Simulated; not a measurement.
# Magnetic starts on FeS2 (Marcasite)

Aim: find out whether FeS2 (Marcasite) keeps magnetic moments.

Main program and level: unnamed code; PBE with U = 4.05 eV on Fe d; plane waves, collinear spin, no spin–orbit coupling.

The database entry behind the starting cell differs from later determinations by our own check (an axis about 0.6 % short against later determinations), so it need not match the best structure at ambient conditions.

In doubt: warnings of the run leave room for a lower electronic state (step 4), so energies may not be the lowest and differences between runs may mislead.

## (1) The starting structure

The structure is orthorhombic, space group Pnnm (No. 58). Conventional cell: a = 4.440 Å, b = 5.390 Å, c = 3.370 Å, α = 90.00°, β = 90.00°, γ = 90.00°. Nearest to Fe lie 6 S at 2.21 to 2.24 Å. Nearest to S lie 3 Fe at 2.21 to 2.24 Å and 1 S at 2.25 Å. Farther neighbours and most contacts between anions are not listed.

Structure file:

```cif
data_structure
_symmetry_space_group_name_H-M 'P 1'
_symmetry_Int_Tables_number 1
_cell_length_a 4.4400
_cell_length_b 5.3900
_cell_length_c 3.3700
_cell_angle_alpha 90.000
_cell_angle_beta 90.000
_cell_angle_gamma 90.000
_cell_volume 80.65
loop_
_atom_site_label
_atom_site_type_symbol
_atom_site_fract_x
_atom_site_fract_y
_atom_site_fract_z
_atom_site_occupancy
Fe1 Fe 0.00000 0.00000 0.00000 1
Fe2 Fe 0.50000 0.50000 0.50000 1
S3 S 0.20300 0.37500 0.00000 1
S4 S 0.29700 0.87500 0.50000 1
S5 S 0.79700 0.62500 0.00000 1
S6 S 0.70300 0.12500 0.50000 1
```

## (2) Probe run

One run in the crystal's own cell, under PBE with U = 4.05 eV on Fe d, shows which elements keep a moment. Transition or f elements with 0.3 μB or more enter the spin model; moments induced on other atoms do not.

input.yaml reads:

```yaml
crystal:
  lattice:
    - [4.44, 0.0, 0.0]
    - [0.0, 5.39, 0.0]
    - [0.0, 0.0, 3.37]
  atoms:
    - { symbol: Fe, position: [0.0, 0.0, 0.0], spin: 4.0 }
    - { symbol: Fe, position: [0.5, 0.5, 0.5], spin: 4.0 }
    - { symbol: S, position: [0.203, 0.375, 0.0] }
    - { symbol: S, position: [0.297, 0.875, 0.5] }
    - { symbol: S, position: [0.797, 0.625, 0.0] }
    - { symbol: S, position: [0.703, 0.125, 0.5] }
magnetization:
  spin_polarized: true
kpoints:
  mp_grid: { grid: [6, 5, 8] }
hamiltonian:
  xc: pbe
  hubbard: { sites: [{ species: Fe, l: d, u_eff: 4.05 }] }
scf:
  occupations: { method: fermi_dirac, width: 0.05 }
output:
  eigenvalues: true
```

Launch:

```console
dft run input.yaml --threads 4 --pin off --max-ram 9216MiB --backend cpu --events-out ev --progress --plain --runs-dir out
```

Numbers of over 12 decimals in the logs are rounded to 6 here.

Log:

```text
Fe: projections on atomic orbitals take those of the free atom [Ne] 3s2 3p6 3d6 4s2, of charge +0.00 (hamiltonian.pseudopotentials.projection_atoms); the dataset's partial waves leave at most 1.1e-6 of an orbital's norm unspanned inside its sphere
S: projections on atomic orbitals take those of the free atom [Ne] 3s2 3p4, of charge +0.00 (hamiltonian.pseudopotentials.projection_atoms); the dataset's partial waves leave at most 1.6e-7 of an orbital's norm unspanned inside its sphere
Engine: dft, aarch64-unknown-linux-gnu
Pseudopotentials: kind: paw
Pseudopotential: Fe, paw, valence charge 16, recommended cutoff 420 eV (normal), Fe.paw
Pseudopotential: S, paw, valence charge 6, recommended cutoff 420 eV (normal), S.paw
Functional definition: PBE
  parameter kappa = 0.804
  parameter beta = 0.066725
  exchange = pbe_x(kappa = kappa, mu = beta*pi^2/3)
  correlation = pbe_c(beta = beta)
Crystal: 6 atoms, lattice volume = 80.649 Å³
Basis set: ecut = 420 eV, 1587 PW (Γ)
Bands: 39, of which v1, the nominal top of the filled ones, is band 28 counted from 1 (27 counted from 0)
Symmetry: 8 space group operations
Space group: Pnnm (ITA 58), of the structure as read, at distance tolerance 4.3e-5 Å
Magnetic group: BNS 58.393 (UNI 491), of the structure as read, at distance tolerance 4.3e-5 Å
k-points: 60 of 240
Non-local potential: Fe, projectors of the file, l = 0: 3, l = 1: 2, l = 2: 3, l = 3: 1
Non-local potential: S, projectors of the file, l = 0: 2, l = 1: 2, l = 2: 2
PAW form: soft (Blöchl's): semilocal exchange-correlation on the pseudo side does not see the compensation charge
PAW one-centre angular grid: Fe, 590 points (default); XC on 64 Gauss nodes
PAW one-centre angular grid: S, 110 points (default); XC on 64 Gauss nodes
Initial density: superposition of atomic densities (chi_scale 0.1, normalization cell, long waves kept (reshape's long-wave potential 0.00 eV rms))
Starting moments: Σ|m| = 8 μB on 2 of 6 sites
Initial wavefunctions: pseudopotential atomic-orbital guess
Functional: x = pbe(κ = 0.804, μ = 0.219515), c = pbe(β = 0.066725)
SCF iter   1: F=—  HF=-12562.892612 eV  |F-HF|=—  |Δ(HF+E_count)|=         —  Δρ=8.71e-2 (↑3.57e-2 ↓8.71e-2)  dr2=6.52e0  dr2_m=2.17e0  M=5.327 μB ∫|m|=5.909 μB  β_m=0.30  ethr=3.10e-3  ⟨swp⟩=6.7  Hψ=19589  notcnv=0  defer=13
preconditioner: auto → Kerker (q_TF=auto, 2.567 Å⁻¹)  [metal: Δε(μ)=0.007 eV  Ē_g=10.729 eV  σ=0.050 eV  W_gap=0.04  n_scr=20 (ndim 8)  ℏωp=26.2 eV  f_vac=0.000  D(μ)=7.41/eV (n_scr^D=86)]
spin=Collinear: Kerker preconditioning applied to the charge; magnetization (m = ρ↑ − ρ↓) channel mixes plain (no charge-response kernel on spin).
[...]
k-points: 84 of 240
[...]
spin=Collinear: Resta preconditioning applied to the charge; magnetization (m = ρ↑ − ρ↓) channel mixes plain (no charge-response kernel on spin).
[...]
SCF 7 converged in 4 iterations: F = -12566.118117 eV  dr2 = 5.97e-8
an SCF along what the orbitals of the run's state read of its open shells (or to have them read: on a GPU, or by another smearing), with 4 of the crystal's symmetry operations given up (84 k-points in place of 60), reached no lower state that the run goes on to. This is no proof of a minimum
WARN: the starting moments were not kept: the SCF closed with an absolute magnetisation of 2.4e-5 μB, where they sum to 8 μB in size (2 sites). That is at most 0.1 of that sum. Measured as dr2_m measures the in/out step, that magnetisation stands 1.7e-10 eV from none, at or under the dr2_threshold of 1.0e-7 eV: it is no larger than a step whose dr2_m would equal this threshold. The system may hold no moment; this SCF [...]
SCF converged after 4 iterations
Magnetization: 0.0000 μB (28.0000 up, 28.0000 down)
Absolute magnetization: 0.0000 μB (∫|ρ↑−ρ↓|, with the PAW one-centre terms)
Spin contamination: 0.0000 ħ² per cell (⟨S²⟩ above its minimum at these occupations)
Per-site moments (μB) at R_I (Å): [(-2.0822877671100395e-6, 0.912905), (-2.0822877670907597e-6, 0.912905), (9.672194054546502e-7, 0.912905), (9.672194054475909e-7, 0.912905), (9.672194054546496e-7, 0.912905), (9.672194054475917e-7, 0.912905)]
Free energy (F): -12566.118117 eV
Harris-Foulkes:  -12566.118117 eV  (|F-HF|=1.82e-11)
Internal energy: -12566.118117 eV  (E = F + TS)
E sigma→0 (E₀):  -12566.118117 eV
Entropy (-TS):   -0.000000 eV (-0.000 meV/atom)
Fermi energy:    12.983850 eV
--- Per-component energies (eV) ---
  E_band       = -487.246445
  E_kinetic    = 1148.784201
  E_local      = -6160.708530  (includes V_loc(G=0)·N_el)
  E_nonlocal   = 545.273495
  E_hartree    = 2635.885655
  E_xc         = -630.654848
  E_vxc        = -662.554575  (∫ρ·V_xc dr)
  E_hubbard    = 5.591790  (on-site DFT+U / exact-exchange correction)
  E_vhub       = -17.199794  (the Hubbard potential's part of the band-sum identity)
  E_paw        = -5131.148645  (= ΣΔE_a)
  E_vpaw       = -612.614816  (= ΣTr[D̂ρ^β])
  E_aug_tail   = 0.001675  (compensation charges beyond the density's cutoff)
  E_ewald      = -4979.142911
  E_smearing   = -0.000000  (= −TS)
  E_closure    = 0.000000  (closes the sum)
  Σ components = -12566.118117   (vs F -12566.118117, Δ=0.00e0)
--- Band table (eV; the first three rows and the last of 120) ---
  k-point 0 ↑: bands = [... 24 lower, 10.8470, 10.8733, 11.2770, 11.5047, 13.8472, 14.4121, 15.3657, 16.1019, ... 7 higher]
  k-point 1 ↑: bands = [... 24 lower, 10.7684, 10.7689, 11.5005, 11.5978, 13.9086, 14.5133, 15.2027, 15.9499, ... 7 higher]
  k-point 2 ↑: bands = [... 24 lower, 10.7356, 10.7822, 11.4127, 11.5544, 14.0275, 14.5088, 14.6550, 15.6634, ... 7 higher]
  k-point 59 ↓: bands = [... 24 lower, 10.9339, 10.9339, 11.0169, 11.0169, 14.1856, 14.1856, 15.0688, 15.0688, ... 7 higher]
Occupation matrices written to <dir>
```

Wall time 4.4 min (4 threads of Arm Neoverse V2, shared host); peak memory 1.6 GiB; 17 min of CPU time.

No atom keeps a moment above 0.05 μB.

The run ends non-magnetic; no element reaches 0.3 μB.

## (3) Parallel+ start

The parallel start is run again with a narrower occupation width, which is kinder to small moments.

Edit input.yaml of step 2 so:

```diff
@@ -20,3 +20,3 @@
 scf:
-  occupations: { method: fermi_dirac, width: 0.05 }
+  occupations: { method: fermi_dirac, width: 0.04 }
 output:
```

Log:

```text
[...]
Crystal: 6 atoms, lattice volume = 80.649 Å³
Basis set: ecut = 420 eV, 1587 PW (Γ)
Bands: 39, of which v1, the nominal top of the filled ones, is band 28 counted from 1 (27 counted from 0)
[... 1 set-up line left out ...]
[...]
k-points: 60 of 240
[...]
Starting moments: Σ|m| = 8 μB on 2 of 6 sites
[...]
SCF iter   1: F=—  HF=-12562.881781 eV  |F-HF|=—  |Δ(HF+E_count)|=         —  Δρ=8.67e-2 (↑3.56e-2 ↓8.67e-2)  dr2=6.47e0  dr2_m=2.14e0  M=5.343 μB ∫|m|=5.915 μB  β_m=0.30  ethr=3.10e-3  ⟨swp⟩=6.8  Hψ=19750  notcnv=0  defer=5
[...]
SCF iter  23: F=-12565.003526 eV  HF=-12565.003526 eV  |F-HF|=3.04e-8  |Δ(HF+E_count)|=   2.00e-6  Δρ=8.03e-6 (↑4.13e-6 ↓8.03e-6)  dr2=3.15e-8  dr2_m=1.41e-8  M=3.995 μB ∫|m|=4.664 μB  ethr=1.35e-10  ⟨swp⟩=4.3  Hψ=15509  notcnv=0
SCF 1 converged in 23 iterations: F = -12565.003526 eV  dr2 = 3.15e-8
[...]
Symmetry: 4 space group operations
k-points: 78 of 240
[...]
SCF 2 converged in 7 iterations: F = -12565.003526 eV  dr2 = 1.39e-8
[...]
SCF 3 converged in 7 iterations: F = -12565.003526 eV  dr2 = 1.24e-9
[...]
SCF 4 converged in 8 iterations: F = -12566.118117 eV  dr2 = 6.08e-9
[...]
SCF 5 converged in 4 iterations: F = -12566.118117 eV  dr2 = 3.39e-11
[...]
Symmetry: 1 space group operations
k-points: 122 of 240 (time reversal used)
[...]
SCF 6 converged in 33 iterations: F = -12565.003526 eV  dr2 = 2.44e-8
[...]
k-points: 84 of 240
[...]
SCF 7 converged in 4 iterations: F = -12566.118117 eV  dr2 = 5.98e-8
[...]
SCF converged after 4 iterations
Magnetization: 0.0000 μB (28.0000 up, 28.0000 down)
Absolute magnetization: 0.0000 μB (∫|ρ↑−ρ↓|, with the PAW one-centre terms)
[...]
Per-site moments (μB) at R_I (Å): [(-1.3314323120749433e-6, 0.912905), (-1.3314323121354719e-6, 0.912905), (6.22676058919131e-7, 0.912905), (6.226760589263492e-7, 0.912905), (6.22676058919131e-7, 0.912905), (6.226760589263488e-7, 0.912905)]
Free energy (F): -12566.118117 eV
[...]
Internal energy: -12566.118117 eV  (E = F + TS)
E sigma→0 (E₀):  -12566.118117 eV
Fermi energy:    12.986789 eV
[...]
--- Band table (eV; the first three rows and the last of 120) ---
  k-point 0 ↑: bands = [... 24 lower, 10.8470, 10.8733, 11.2770, 11.5047, 13.8472, 14.4121, 15.3657, 16.1019, ... 7 higher]
  k-point 1 ↑: bands = [... 24 lower, 10.7684, 10.7689, 11.5005, 11.5978, 13.9086, 14.5133, 15.2027, 15.9499, ... 7 higher]
  k-point 2 ↑: bands = [... 24 lower, 10.7356, 10.7822, 11.4127, 11.5544, 14.0275, 14.5088, 14.6550, 15.6634, ... 7 higher]
  k-point 59 ↓: bands = [... 24 lower, 10.9339, 10.9339, 11.0169, 11.0169, 14.1856, 14.1856, 15.0688, 15.0688, ... 7 higher]
Occupation matrices written to <dir>
```

Run time: 4.3 min. Hardware: 4 threads; peak memory 1.6 GiB; 17 min of CPU time.

No atom keeps a moment above 0.05 μB.

The run ends non-magnetic.

## (4) Compensated +− start

Some crystals lose a parallel moment but keep an opposed one, so this pattern is tried.

Edit input.yaml of step 3 so:

```diff
@@ -7,3 +7,3 @@
     - { symbol: Fe, position: [0.0, 0.0, 0.0], spin: 4.0 }
-    - { symbol: Fe, position: [0.5, 0.5, 0.5], spin: 4.0 }
+    - { symbol: Fe, position: [0.5, 0.5, 0.5], spin: -4.0 }
     - { symbol: S, position: [0.203, 0.375, 0.0] }
@@ -23 +23,5 @@
   eigenvalues: true
+  write_density: true
+  write_potential: true
+  elf: true
+  volumetric_format: npy
```

Log:

```text
[...]
Crystal: 6 atoms, lattice volume = 80.649 Å³
Basis set: ecut = 420 eV, 1587 PW (Γ)
Bands: 39, of which v1, the nominal top of the filled ones, is band 28 counted from 1 (27 counted from 0)
[... 1 set-up line left out ...]
[...]
k-points: 80 of 240
[...]
Starting moments: Σ|m| = 8 μB on 2 of 6 sites
[...]
k-point 1 ↑: bands = [... 24 lower, 10.8858, 10.9552, 11.5986, 13.4954, 14.0121, 14.6866, 14.9651, 15.4343, ... 7 higher]
  k-point 2 ↑: bands = [... 24 lower, 10.3858, 10.6997, 11.5274, 13.6161, 13.6331, 14.1692, 15.2494, 15.3849, ... 7 higher]
  k-point 79 ↓: bands = [... 24 lower, 10.3723, 10.9492, 11.6072, 13.8712, 14.0293, 14.3324, 14.3765, 15.2466, ... 7 higher]
Occupation matrices written to <dir>
[key lines of the parts left out:]
SCF converged after 36 iterations
Magnetization: -0.0000 μB (28.0000 up, 28.0000 down)
Free energy (F): -12564.857445 eV
Fermi energy:    13.588632 eV
```

The job ended after 3 min (4 threads; peak memory 1.7 GiB).

Spin moment in the sphere by atom:

| atom | spin moment in the sphere (μB) |
| --- | --- |
| Fe1 | 1.99 |
| Fe2 | -1.99 |
| S3 | -0.02 |
| S4 | 0.02 |
| S5 | -0.02 |
| S6 | 0.02 |

The run ends antiferromagnetic.

## (5) Compensated q=(1/2,0,0) +−+− start

Some crystals lose a parallel moment but keep an opposed one, so this pattern is tried.

input.yaml reads:

```yaml
crystal:
  lattice:
    - [8.88, 0.0, 0.0]
    - [0.0, 5.39, 0.0]
    - [0.0, 0.0, 3.37]
  atoms:
    - { symbol: Fe, position: [0.0, 0.0, 0.0], spin: 4.0 }
    - { symbol: Fe, position: [0.5, 0.0, 0.0], spin: -4.0 }
    - { symbol: Fe, position: [0.25, 0.5, 0.5], spin: 4.0 }
    - { symbol: Fe, position: [0.75, 0.5, 0.5], spin: -4.0 }
    - { symbol: S, position: [0.1015, 0.375, 0.0] }
    - { symbol: S, position: [0.6015, 0.375, 0.0] }
    - { symbol: S, position: [0.1485, 0.875, 0.5] }
    - { symbol: S, position: [0.6485, 0.875, 0.5] }
    - { symbol: S, position: [0.3985, 0.625, 0.0] }
    - { symbol: S, position: [0.8985, 0.625, 0.0] }
    - { symbol: S, position: [0.3515, 0.125, 0.5] }
    - { symbol: S, position: [0.8515, 0.125, 0.5] }
magnetization:
  spin_polarized: true
kpoints:
  mp_grid: { grid: [3, 5, 8] }
hamiltonian:
  xc: pbe
  hubbard: { sites: [{ species: Fe, l: d, u_eff: 4.05 }] }
scf:
  occupations: { method: fermi_dirac, width: 0.04 }
output:
  eigenvalues: true
```

Log:

```text
Fe: projections on atomic orbitals take those of the free atom [Ne] 3s2 3p6 3d6 4s2, of charge +0.00 (hamiltonian.pseudopotentials.projection_atoms); the dataset's partial waves leave at most 1.1e-6 of an orbital's norm unspanned inside its sphere
[...]
E_vhub       = -35.745248  (the Hubbard potential's part of the band-sum identity)
  E_paw        = -10267.787605  (= ΣΔE_a)
  E_vpaw       = -1233.339840  (= ΣTr[D̂ρ^β])
  E_aug_tail   = 0.003336  (compensation charges beyond the density's cutoff)
  E_ewald      = -9958.285822
  E_smearing   = -0.013360  (= −TS)
  E_closure    = 0.000000  (closes the sum)
  Σ components = -25130.944384   (vs F -25130.944384, Δ=0.00e0)
End of that report.
Error: SIGTERM received: cancelled by the caller after 16 completed SCF iterations
[key lines of the parts left out:]
Magnetization: 3.9972 μB (57.9986 up, 54.0014 down)
Free energy (F): -25130.944384 eV
Fermi energy:    13.581381 eV
```

The job ended after 5.3 min (4 threads; peak memory 2.4 GiB).

The run was stopped unfinished when the time set aside for it ran out, so what it printed is not taken as a result.

## (6) Results

```json
{
 "start “parallel ++”": "non-magnetic, largest moment 0 μB, 0.0 meV an atom",
 "start “compensated +−”": "antiferromagnetic, largest moment 1.99 μB, 211.3 meV an atom"
}
```

What this shows: FeS2 (Marcasite) kept no moment of 0.3 μB in the first parallel run. Of the further starts the lowest ends non-magnetic. Energies are taken at zero occupation width, and those of different cells carry their own mesh errors.

[Logs and program files are shortened in this print: banners, set-up blocks, solver, clock and traceback lines can be left out without a mark of their own.]

[Logs are printed without paths, hosts, clocks, repeated set-up lines and the standing remarks that a program may print on its own settings, such as how far it seeks lower states.]

[Hosts, paths, dates, database ids (printed as entryN), source tags and the programs' standing remarks are cut or masked in the printed files.]

[Where a cell is said to come from a database of computed structures, the database is the Materials Project.]
